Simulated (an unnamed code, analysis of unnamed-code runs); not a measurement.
# SrAl2S4 (Cccm), nudged elastic band: V_S hop (3.3 Å) (q = 0)

Aim: the barrier of one jump in SrAl2S4 (Cccm) at charge 0: V_S hop (3.3 Å). The model is a cell of 56 host atoms with 1 S taken out; S is the atom that moves.

Program: the unnamed code. Level of theory: plane-wave PAW DFT, PBEsol; nudged elastic band between two relaxed defect structures. Results are calculated unless marked as measured.

### Step 1. Starting point

The cell holds 55 atoms: 8 Sr, 16 Al and 31 S. Its edges and angles: a = 14.695 Å, b = 11.978 Å, c = 11.937 Å, α = 75.8°, β = 52.2°, γ = 52.0°. It derives from SrAl2S4 (space group Cccm). Nearest the centre at fractional (0.249, 0.751, 0.749): S29 at 1.65 Å, Sr2 at 2.60 Å, Sr6 at 2.60 Å, Al10 at 2.69 Å, Al14 at 2.73 Å, S55 at 3.43 Å, S45 at 3.43 Å, S47 at 3.46 Å.

The cell's shortest repeat is 11.8 Å.

### Step 2. Relaxation of the start point, charge 0

A barrier is counted from a minimum, so both ends are relaxed first. Small random displacements break the symmetry of the ideal sites, so that the defect can distort if it gains by it.

File q0.start/input.yaml:

```yaml
crystal:
  lattice:
    - [0.0, 10.36681709, 10.41477452]
    - [5.91708563, 0.0, 10.41477452]
    - [5.91708563, 10.36681709, 0.0]
  atoms:
    - { symbol: Sr, position: [0.375, 0.875, 0.125] }
    - { symbol: Sr, position: [0.375, 0.875, 0.625] }
    - { symbol: Sr, position: [0.875, 0.375, 0.125] }
    - { symbol: Sr, position: [0.875, 0.375, 0.625] }
    - { symbol: Sr, position: [0.125, 0.625, 0.375] }
    - { symbol: Sr, position: [0.125, 0.625, 0.875] }
    - { symbol: Sr, position: [0.625, 0.125, 0.375] }
    - { symbol: Sr, position: [0.625, 0.125, 0.875] }
    - { symbol: Al, position: [0.11860939, 0.88139061, 0.11981368] }
    - { symbol: Al, position: [0.11860939, 0.88139061, 0.61981368] }
    - { symbol: Al, position: [0.61860939, 0.38139061, 0.11981368] }
    - { symbol: Al, position: [0.61860939, 0.38139061, 0.61981368] }
    - { symbol: Al, position: [0.38139061, 0.61860939, 0.38018632] }
    - { symbol: Al, position: [0.38139061, 0.61860939, 0.88018632] }
    - { symbol: Al, position: [0.88139061, 0.11860939, 0.38018632] }
    - { symbol: Al, position: [0.88139061, 0.11860939, 0.88018632] }
    - { symbol: Al, position: [0.36981368, 0.13018632, 0.36860939] }
    - { symbol: Al, position: [0.36981368, 0.13018632, 0.86860939] }
    - { symbol: Al, position: [0.86981368, 0.63018632, 0.36860939] }
    - { symbol: Al, position: [0.86981368, 0.63018632, 0.86860939] }
    - { symbol: Al, position: [0.13018632, 0.36981368, 0.13139061] }
    - { symbol: Al, position: [0.13018632, 0.36981368, 0.63139061] }
    - { symbol: Al, position: [0.63018632, 0.86981368, 0.13139061] }
    - { symbol: Al, position: [0.63018632, 0.86981368, 0.63139061] }
    - { symbol: S, position: [0.32363615, 0.67636385, 0.09106717] }
    - { symbol: S, position: [0.82363615, 0.17636385, 0.09106717] }
    - { symbol: S, position: [0.82363615, 0.17636385, 0.59106717] }
    - { symbol: S, position: [0.17636385, 0.82363615, 0.40893283] }
    - { symbol: S, position: [0.17636385, 0.82363615, 0.90893283] }
    - { symbol: S, position: [0.67636385, 0.32363615, 0.40893283] }
    - { symbol: S, position: [0.67636385, 0.32363615, 0.90893283] }
    - { symbol: S, position: [0.34106717, 0.15893283, 0.07363615] }
    - { symbol: S, position: [0.34106717, 0.15893283, 0.57363615] }
    - { symbol: S, position: [0.84106717, 0.65893283, 0.07363615] }
    - { symbol: S, position: [0.84106717, 0.65893283, 0.57363615] }
    - { symbol: S, position: [0.15893283, 0.34106717, 0.42636385] }
    - { symbol: S, position: [0.15893283, 0.34106717, 0.92636385] }
    - { symbol: S, position: [0.65893283, 0.84106717, 0.42636385] }
    - { symbol: S, position: [0.65893283, 0.84106717, 0.92636385] }
    - { symbol: S, position: [0.41743096, 0.91743096, 0.33256904] }
    - { symbol: S, position: [0.41743096, 0.91743096, 0.83256904] }
    - { symbol: S, position: [0.91743096, 0.41743096, 0.33256904] }
    - { symbol: S, position: [0.91743096, 0.41743096, 0.83256904] }
    - { symbol: S, position: [0.08256904, 0.08256904, 0.16743096] }
    - { symbol: S, position: [0.08256904, 0.08256904, 0.66743096] }
    - { symbol: S, position: [0.58256904, 0.58256904, 0.16743096] }
    - { symbol: S, position: [0.58256904, 0.58256904, 0.66743096] }
    - { symbol: S, position: [0.08256904, 0.58256904, 0.16743096] }
    - { symbol: S, position: [0.08256904, 0.58256904, 0.66743096] }
    - { symbol: S, position: [0.58256904, 0.08256904, 0.16743096] }
    - { symbol: S, position: [0.58256904, 0.08256904, 0.66743096] }
    - { symbol: S, position: [0.41743096, 0.41743096, 0.33256904] }
    - { symbol: S, position: [0.41743096, 0.41743096, 0.83256904] }
    - { symbol: S, position: [0.91743096, 0.91743096, 0.33256904] }
    - { symbol: S, position: [0.91743096, 0.91743096, 0.83256904] }
basis:
  ecutwfc: 420
  xc_grid: 2
hamiltonian:
  xc: pbesol
kpoints:
  mp_grid: { grid: [1, 1, 1], shift: [0.25, 0.25, 0.25] }
scf:
  occupations: { method: fixed }
  max_iter: 120
output:
  forces: true
relax:
  f_tol: 0.02
  max_steps: 70
  random_displacement: { amplitude: 0.03, seed: 8650 }
```

Command:

```bash
dft run input.yaml --threads 4 --pin off --max-ram 7536MiB --backend cpu --events-out ev --progress --plain --runs-dir out
```

Numbers of over 12 decimals in the logs are rounded to 6 here.

Log:

```text
[... repeated set-up lines and file paths are left out, and long positions are rounded to six places ...]
The last accepted step is kept in <dir> (removed where the run ends without a failure and the disk answers)
Engine: dft, aarch64-unknown-linux-gnu
Pseudopotentials: kind: paw
Pseudopotential: Sr, paw, valence charge 10, recommended cutoff 420 eV (normal), Sr.paw
Pseudopotential: Al, paw, valence charge 3, recommended cutoff 420 eV (normal), Al.paw
Pseudopotential: S, paw, valence charge 6, recommended cutoff 420 eV (normal), S.paw
Functional definition: PBEsol
  exchange = pbesol_x
  correlation = pbesol_c
Crystal: 55 atoms, lattice volume = 1277.713 Å³
Basis set: ecut = 420 eV, 24919 PW (Γ), exchange–correlation on 200×162×160 points (8 copies of the dense FFT grid, shifted against one another)
Bands: 212, of which v1, the nominal top of the filled ones, is band 157 counted from 1 (156 counted from 0)
Symmetry: 1 space group operations
k-points: 1
Non-local potential: Sr, projectors of the file, l = 0: 3, l = 1: 2, l = 2: 2
Non-local potential: Al, projectors of the file, l = 0: 2, l = 1: 2, l = 2: 1
Non-local potential: S, projectors of the file, l = 0: 2, l = 1: 2, l = 2: 2
PAW form: soft (Blöchl's): semilocal exchange-correlation on the pseudo side does not see the compensation charge
PAW frozen core: Sr, regenerated for the run's functional, and the local potential with it (the file was generated under x = pbe(κ = 0.804, μ = 0.219515), c = pbe(β = 0.066725))
PAW frozen core: Al, regenerated for the run's functional, and the local potential with it (the file was generated under x = pbe(κ = 0.804, μ = 0.219515), c = pbe(β = 0.066725))
PAW frozen core: S, regenerated for the run's functional, and the local potential with it (the file was generated under x = pbe(κ = 0.804, μ = 0.219515), c = pbe(β = 0.066725))
PAW one-centre angular grid: Sr, 110 points (default); XC on 64 Gauss nodes
PAW one-centre angular grid: Al, 110 points (default); XC on 64 Gauss nodes
PAW one-centre angular grid: S, 110 points (default); XC on 64 Gauss nodes
Initial density: superposition of atomic densities (neutral atoms: chi_scale 0, normalization atom), corrected by the library's trained network
Initial wavefunctions: pseudopotential atomic-orbital guess
Functional: x = pbesol(κ = 0.804, μ = 0.123457), c = pbesol(β = 0.046)
SCF iter   1: F=—  HF=-63840.815356 eV  |F-HF|=—  |Δ(HF+E_count)|=         —  Δρ=3.87e-3  dr2=3.88e-1  ethr=1.77e-3  ⟨swp⟩=9.0  Hψ=777  notcnv=0  defer=51
preconditioner: auto → Resta (q_TF=auto, 2.159 Å⁻¹)  ε∞=3.4  [insulator: Δε(μ)=1.838 eV  Ē_g=11.513 eV  n_scr=192 (ndim 8)  ℏωp=17.9 eV  f_vac=0.037  ε∞_Penn≈3.4]
SCF iter   2: F=—  HF=-63840.722801 eV  |F-HF|=—  |Δ(HF+E_count)|=   9.26e-2  Δρ=1.53e-3  dr2=5.56e-2  ethr=1.24e-4  ⟨swp⟩=3.0  Hψ=317  notcnv=0  defer=53
SCF iter   3: F=—  HF=-63840.714558 eV  |F-HF|=—  |Δ(HF+E_count)|=   8.24e-3  Δρ=4.80e-4  dr2=4.33e-3  ethr=1.77e-5  ⟨swp⟩=4.0  Hψ=265  notcnv=0  defer=43
automatic band count: iteration 3 solves 202 bands in place of 212: the levels show a gap, and the empty bands left out lie too high to hold charge; the band table lists the bands solved (type scf.n_extra_bands for more)
SCF iter   4: F=—  HF=-63840.715806 eV  |F-HF|=—  |Δ(HF+E_count)|=   1.25e-3  Δρ=1.09e-4  dr2=4.03e-4  ethr=1.38e-6  ⟨swp⟩=3.0  Hψ=498  notcnv=0  defer=43
SCF iter   5: F=—  HF=-63840.715814 eV  |F-HF|=—  |Δ(HF+E_count)|=   8.36e-6  Δρ=4.01e-5  dr2=4.35e-5  ethr=1.28e-7  ⟨swp⟩=2.0  Hψ=251  notcnv=0  defer=43
SCF iter   6: F=-63840.715831 eV  HF=-63840.715830 eV  |F-HF|=1.63e-6  |Δ(HF+E_count)|=   1.56e-5  Δρ=1.19e-5  dr2=4.16e-6  ethr=3.18e-9  ⟨swp⟩=5.0  Hψ=670  notcnv=0
SCF 1 converged in 6 iterations: F = -63840.715831 eV  dr2 = 4.16e-6
  greatest PAW one-centre occupation: 0.986 electrons in one spin orbital (limit 2), on the Sr atom at site 7 (counted from 0), in its partial waves of l = 0
relax step   1: F+E_penalty+E_count = -63840.71583144 eV  Δ(F+E_penalty+E_count) = +0.000e0 eV  max|allowed force component| = 1.598e0 eV/Å  Δτ_max = 0.0000 Å  (6 SCF iters, dr2 threshold 1.00e-5 eV, accepted)
[... the SCF cycles and remarks between the steps are left out from here to the last step ...]
relax step   2: F+E_penalty+E_count = -63841.22437342 eV  Δ(F+E_penalty+E_count) = -5.085e-1 eV  max|allowed force component| = 3.597e-1 eV/Å  Δτ_max = 0.1947 Å  (5 SCF iters, dr2 threshold 1.00e-4 eV, accepted)
relax step   3: F+E_penalty+E_count = -63841.27994184 eV  Δ(F+E_penalty+E_count) = -5.557e-2 eV  max|allowed force component| = 1.292e-1 eV/Å  Δτ_max = 0.0992 Å  (6 SCF iters, dr2 threshold 8.09e-6 eV, accepted)
relax step   4: F+E_penalty+E_count = -63841.30302309 eV  Δ(F+E_penalty+E_count) = -2.308e-2 eV  max|allowed force component| = 8.872e-2 eV/Å  Δτ_max = 0.0533 Å  (6 SCF iters, dr2 threshold 1.04e-6 eV, accepted)
relax step   5: F+E_penalty+E_count = -63841.29579941 eV  Δ(F+E_penalty+E_count) = +7.224e-3 eV  max|allowed force component| = 1.460e-1 eV/Å  Δτ_max = 0.0533 Å  (6 SCF iters, dr2 threshold 1.02e-6 eV, rejected (line search))
SCF iter   1: F=—  HF=-63841.308428 eV  |F-HF|=—  |Δ(HF+E_count)|=         —  Δρ=8.44e-4  dr2=9.53e-3  ethr=3.37e-5  ⟨swp⟩=4.0  Hψ=355  notcnv=0  defer=43
automatic band count: iteration 1 solves 202 bands in place of 212: the levels show a gap, and the empty bands left out lie too high to hold charge; the band table lists the bands solved (type scf.n_extra_bands for more)
SCF iter   2: F=—  HF=-63841.307008 eV  |F-HF|=—  |Δ(HF+E_count)|=   1.42e-3  Δρ=4.61e-4  dr2=2.66e-3  ethr=3.03e-6  ⟨swp⟩=3.0  Hψ=359  notcnv=0  defer=43
SCF iter   3: F=—  HF=-63841.306433 eV  |F-HF|=—  |Δ(HF+E_count)|=   5.76e-4  Δρ=6.61e-5  dr2=6.65e-5  ethr=8.49e-7  ⟨swp⟩=2.0  Hψ=311  notcnv=0  defer=43
SCF iter   4: F=—  HF=-63841.307437 eV  |F-HF|=—  |Δ(HF+E_count)|=   1.00e-3  Δρ=1.94e-5  dr2=5.32e-6  ethr=2.12e-8  ⟨swp⟩=2.0  Hψ=314  notcnv=0  defer=38
SCF iter   5: F=—  HF=-63841.307439 eV  |F-HF|=—  |Δ(HF+E_count)|=   1.92e-6  Δρ=5.14e-6  dr2=5.82e-7  ethr=1.69e-9  ⟨swp⟩=2.0  Hψ=314  notcnv=0  defer=38
SCF iter   6: F=-63841.307439 eV  HF=-63841.307439 eV  |F-HF|=3.74e-8  |Δ(HF+E_count)|=   2.20e-7  Δρ=1.71e-6  dr2=7.78e-8  ethr=3.18e-11  ⟨swp⟩=5.0  Hψ=720  notcnv=0
SCF 6 converged in 6 iterations: F = -63841.307439 eV  dr2 = 7.78e-8
relax step   6: F+E_penalty+E_count = -63841.30743918 eV  Δ(F+E_penalty+E_count) = -4.416e-3 eV  max|allowed force component| = 1.536e-2 eV/Å  Δτ_max = 0.0239 Å  (6 SCF iters, accepted)
SCF converged after 6 iterations
Free energy (F): -63841.307439 eV
Harris-Foulkes:  -63841.307439 eV  (|F-HF|=3.74e-8)
Internal energy: -63841.307439 eV  (E = F + TS)
E sigma→0 (E₀):  -63841.307439 eV
Fermi energy:    5.258868 eV
--- Per-component energies (eV) ---
  E_band       = -1021.135241
  E_kinetic    = 5668.658373
  E_local      = -10405.860074  (includes V_loc(G=0)·N_el)
  E_nonlocal   = 2673.419819
  E_hartree    = 3039.915387
  E_xc         = -5001.300349
  E_vxc        = -4490.365182  (∫ρ·V_xc dr)
  E_paw        = -46542.759745  (= ΣΔE_a)
  E_vpaw       = -546.818782  (= ΣTr[D̂ρ^β])
  E_aug_tail   = -0.000000  (compensation charges beyond the density's cutoff)
  E_ewald      = -13276.682282
  E_core_change = 3.301432  (= ΣΔE_core)
  E_smearing   = -0.000000  (= −TS)
  E_closure    = 0.000000  (closes the sum)
  Σ components = -63841.307439   (vs F -63841.307439, Δ=0.00e0)
--- Forces (eV/Å), atoms counted from 1 ---
  atom   1  Sr     0.00374772    -0.00240077    -0.00078467
  atom   2  Sr    -0.00361190    -0.00269518     0.00212447
  [... 3 atoms left out ...]
  atom   6  Sr    -0.00476232    -0.00502741     0.00131044
  [... 3 atoms left out ...]
  atom  10  Al     0.01225470    -0.00546513    -0.00340767
  [... 3 atoms left out ...]
  atom  14  Al    -0.00209411     0.00356639    -0.00243401
  [... 1 atom left out ...]
  atom  16  Al    -0.00481773    -0.00325597     0.00063373
  [... 12 atoms left out ...]
  atom  29  S     -0.00901960     0.00163363    -0.00030275
  [... 15 atoms left out ...]
  atom  45  S      0.00287247    -0.00713992    -0.00034307
  [... 1 atom left out ...]
  atom  47  S      0.00050539     0.00135888     0.00124649
  [... 5 atoms left out ...]
  atom  53  S      0.00096884     0.00469618    -0.00172972
  [... 1 atom left out ...]
  atom  55  S     -0.00295074    -0.00166927     0.00415065
  max |Σ_I F_I| component: 6.89e-5 eV/Å
--- Relaxed structure (6 steps of the walk, 5 accepted, 0 SCFs on fresh bases) ---
  F+E_penalty+E_count = -63841.30743918 eV   max|allowed force component| = 1.536e-2 eV/Å
  atoms:
    - { symbol: Sr, position: [0.374461, 0.872354, 0.126784] }
    - { symbol: Sr, position: [0.372780, 0.880825, 0.626119] }
    [... 3 atoms left out ...]
    - { symbol: Sr, position: [0.119491, 0.627006, 0.879720] }
    [... 3 atoms left out ...]
    - { symbol: Al, position: [0.131814, 0.867730, 0.611443] }
    [... 3 atoms left out ...]
    - { symbol: Al, position: [0.382980, 0.617338, 0.875087] }
    [... 1 atom left out ...]
    - { symbol: Al, position: [0.883005, 0.116939, 0.879149] }
    [... 12 atoms left out ...]
    - { symbol: S, position: [0.178869, 0.821286, 0.901247] }
    [... 15 atoms left out ...]
    - { symbol: S, position: [0.086690, 0.076067, 0.664898] }
    [... 1 atom left out ...]
    - { symbol: S, position: [0.582254, 0.582808, 0.660984] }
    [... 5 atoms left out ...]
    - { symbol: S, position: [0.416926, 0.418215, 0.826717] }
    [... 1 atom left out ...]
    - { symbol: S, position: [0.923318, 0.913331, 0.829182] }
```

Run time: 86 s. Hardware: 4 threads of Arm Neoverse N1, shared host; peak memory 1.6 GiB; 5.5 min of CPU time.

Relaxation path:

```tsv
step	energy less that of the first step (eV)	largest force component (eV/Å)
1	0.0000	1.5982
2	-0.5085	0.3597
3	-0.5641	0.1292
4	-0.5872	0.0887
5	-0.5800	0.1460
6	-0.5916	0.0154
```

Relaxation step 5 was tried and not accepted.

The atoms that moved most (Å, from the sites as typed, ahead of the random displacement):

```tsv
atom	dx	dy	dz	length
Al13	0.231	0.085	0.006	0.246
Al10	-0.130	0.050	-0.006	0.140
S52	0.114	0.069	0.035	0.138
S46	0.108	0.068	-0.026	0.130
S28	0.025	-0.122	0.001	0.124
S29	-0.060	-0.054	0.001	0.081
Al11	0.075	0.029	0.003	0.080
S47	-0.037	-0.071	-0.002	0.080
```

Neighbours of S29 at the end:

```tsv
atom	distance (Å)
Al9	2.271
Al14	2.293
Sr2	3.050
Sr6	3.052
S25	3.432
S26	3.660
Al16	3.672
S53	3.717
S47	3.719
```

Numbers from this step:

- free energy: -63841.3074 eV
- r.m.s. move of the farther half of the atoms: 0.02383 Å
- largest move from the ideal geometry of this structure, a common shift of the far atoms taken out: 0.2315 Å

The relaxation gained 0.592 eV and ended with a largest force component of 0.015 eV/Å.

### Step 3. Relaxation of the end point, charge 0

The end point is relaxed in the same cell and settings, so that the two energies compare. Atoms more than 3.2 Å from the middle of the hop start where the first relaxation left them, the nearer ones on or close to their ideal places, with small random displacements.

File q0.end/input.yaml:

```yaml
crystal:
  lattice:
    - [0.0, 10.36681709, 10.41477452]
    - [5.91708563, 0.0, 10.41477452]
    - [5.91708563, 10.36681709, 0.0]
  atoms:
    - { symbol: Sr, position: [0.37424382, 0.87244626, 0.12636721] }
    - { symbol: Sr, position: [0.375, 0.875, 0.625] }
[... 3 atom lines left out ...]
    - { symbol: Sr, position: [0.125, 0.625, 0.875] }
[... 2 atom lines left out ...]
    - { symbol: Al, position: [0.11954921, 0.88015266, 0.1143181] }
    - { symbol: Al, position: [0.11860939, 0.88139061, 0.61981368] }
[... 2 atom lines left out ...]
    - { symbol: Al, position: [0.36609552, 0.63442921, 0.40305372] }
    - { symbol: Al, position: [0.38139061, 0.61860939, 0.88018632] }
[... 1 atom line left out ...]
    - { symbol: Al, position: [0.88278776, 0.11703181, 0.8787323] }
[... 12 atom lines left out ...]
    - { symbol: S, position: [0.322457, 0.677543, 0.588355] }
[... 15 atom lines left out ...]
    - { symbol: S, position: [0.0864727, 0.07615895, 0.66448137] }
[... 1 atom line left out ...]
    - { symbol: S, position: [0.58203694, 0.5829005, 0.66056775] }
[... 5 atom lines left out ...]
    - { symbol: S, position: [0.41670908, 0.41830789, 0.82630031] }
[... 1 atom line left out ...]
    - { symbol: S, position: [0.92310101, 0.91342376, 0.82876521] }
basis:
  ecutwfc: 420
  xc_grid: 2
hamiltonian:
  xc: pbesol
kpoints:
  mp_grid: { grid: [1, 1, 1], shift: [0.25, 0.25, 0.25] }
scf:
  occupations: { method: fixed }
  max_iter: 120
output:
  forces: true
relax:
  f_tol: 0.02
  max_steps: 70
  random_displacement: { amplitude: 0.01, seed: 8650 }
```

Log:

```text
[...]
Crystal: 55 atoms, lattice volume = 1277.713 Å³
Basis set: ecut = 420 eV, 24919 PW (Γ), exchange–correlation on 200×162×160 points (8 copies of the dense FFT grid, shifted against one another)
Bands: 212, of which v1, the nominal top of the filled ones, is band 157 counted from 1 (156 counted from 0)
Symmetry: 1 space group operations
k-points: 1
[...]
SCF iter   1: F=—  HF=-63840.321607 eV  |F-HF|=—  |Δ(HF+E_count)|=         —  Δρ=3.86e-3  dr2=3.72e-1  ethr=1.77e-3  ⟨swp⟩=9.0  Hψ=777  notcnv=0  defer=51
[...]
SCF iter   6: F=-63840.227152 eV  HF=-63840.227150 eV  |F-HF|=1.62e-6  |Δ(HF+E_count)|=   1.34e-5  Δρ=1.09e-5  dr2=3.44e-6  ethr=3.18e-9  ⟨swp⟩=5.0  Hψ=670  notcnv=0
SCF 1 converged in 6 iterations: F = -63840.227152 eV  dr2 = 3.44e-6
[...]
atom  55  S     -0.00049048     0.00380843    -0.00143546
  max |Σ_I F_I| component: 1.55e-5 eV/Å
--- Relaxed structure (7 steps of the walk, 5 accepted, 0 SCFs on fresh bases) ---
  F+E_penalty+E_count = -63841.30765311 eV   max|allowed force component| = 5.621e-3 eV/Å
  atoms:
    - { symbol: Sr, position: [0.371885, 0.874687, 0.126248] }
    - { symbol: Sr, position: [0.380047, 0.873595, 0.620466] }
    [... 3 atoms left out ...]
    - { symbol: Sr, position: [0.126776, 0.619678, 0.874073] }
    [... 3 atoms left out ...]
    - { symbol: Al, position: [0.116453, 0.883375, 0.624655] }
    [... 2 atoms left out ...]
    - { symbol: Al, position: [0.379923, 0.620216, 0.385288] }
    - { symbol: Al, position: [0.368319, 0.632257, 0.888327] }
    [... 14 atoms left out ...]
    - { symbol: S, position: [0.320374, 0.679555, 0.598934] }
    [... 15 atoms left out ...]
    - { symbol: S, position: [0.082527, 0.082490, 0.672928] }
    [... 1 atom left out ...]
    - { symbol: S, position: [0.576523, 0.586892, 0.670645] }
    [... 5 atoms left out ...]
    - { symbol: S, position: [0.413284, 0.424077, 0.834960] }
    [... 1 atom left out ...]
    - { symbol: S, position: [0.917212, 0.917819, 0.838736] }
[key lines of the parts left out:]
SCF converged after 5 iterations
Free energy (F): -63841.307653 eV
Fermi energy:    5.258985 eV
```

Run time: 96 s. Hardware: 4 threads; peak memory 1.6 GiB; 6.2 min of CPU time.

Step by step:

```tsv
step	energy less that of the first step (eV)	largest force component (eV/Å)
1	0.0000	3.7688
2	-0.9690	0.7238
3	-1.0695	0.2728
4	-1.0468	0.3545
5	-1.0680	0.1143
6	-1.0798	0.0324
7	-1.0805	0.0056
```

Relaxation steps 4, 5 were tried and not accepted.

The atoms that moved most (Å, from the sites as typed, ahead of the random displacement):

```tsv
atom	dx	dy	dz	length
Al9	-0.192	-0.046	-0.002	0.197
Al13	-0.189	-0.041	-0.004	0.194
S25	0.020	0.167	0.000	0.168
S28	0.019	0.165	0.000	0.166
Al14	0.129	-0.051	0.006	0.139
S29	0.074	0.088	-0.001	0.115
S53	0.085	0.054	0.024	0.104
S45	0.087	0.046	0.024	0.102
```

Neighbours of S29 at the end:

```tsv
atom	distance (Å)
Al13	2.272
Al10	2.293
Sr6	3.051
Sr2	3.053
S28	3.433
S30	3.666
Al12	3.676
S45	3.716
S55	3.717
```

Numbers from this step:

| Item | Value |
| --- | --- |
| free energy | -63841.3077 eV |
| r.m.s. move of the farther half of the atoms | 0.02457 Å |
| largest move from the ideal geometry of this structure, a common shift of the far atoms taken out | 0.2342 Å |

The relaxation gained 1.081 eV and ended with a largest force component of 0.0056 eV/Å. The end lies within 1 meV of the start.

(Continued in part 2 of 3.)

[Logs are printed without paths, hosts, clocks, repeated set-up lines and the standing remarks that a program may print on its own settings, such as how far it seeks lower states.]

[Hosts, paths, dates, database ids (printed as entryN), source tags and the programs' standing remarks are cut or masked in the printed files.]
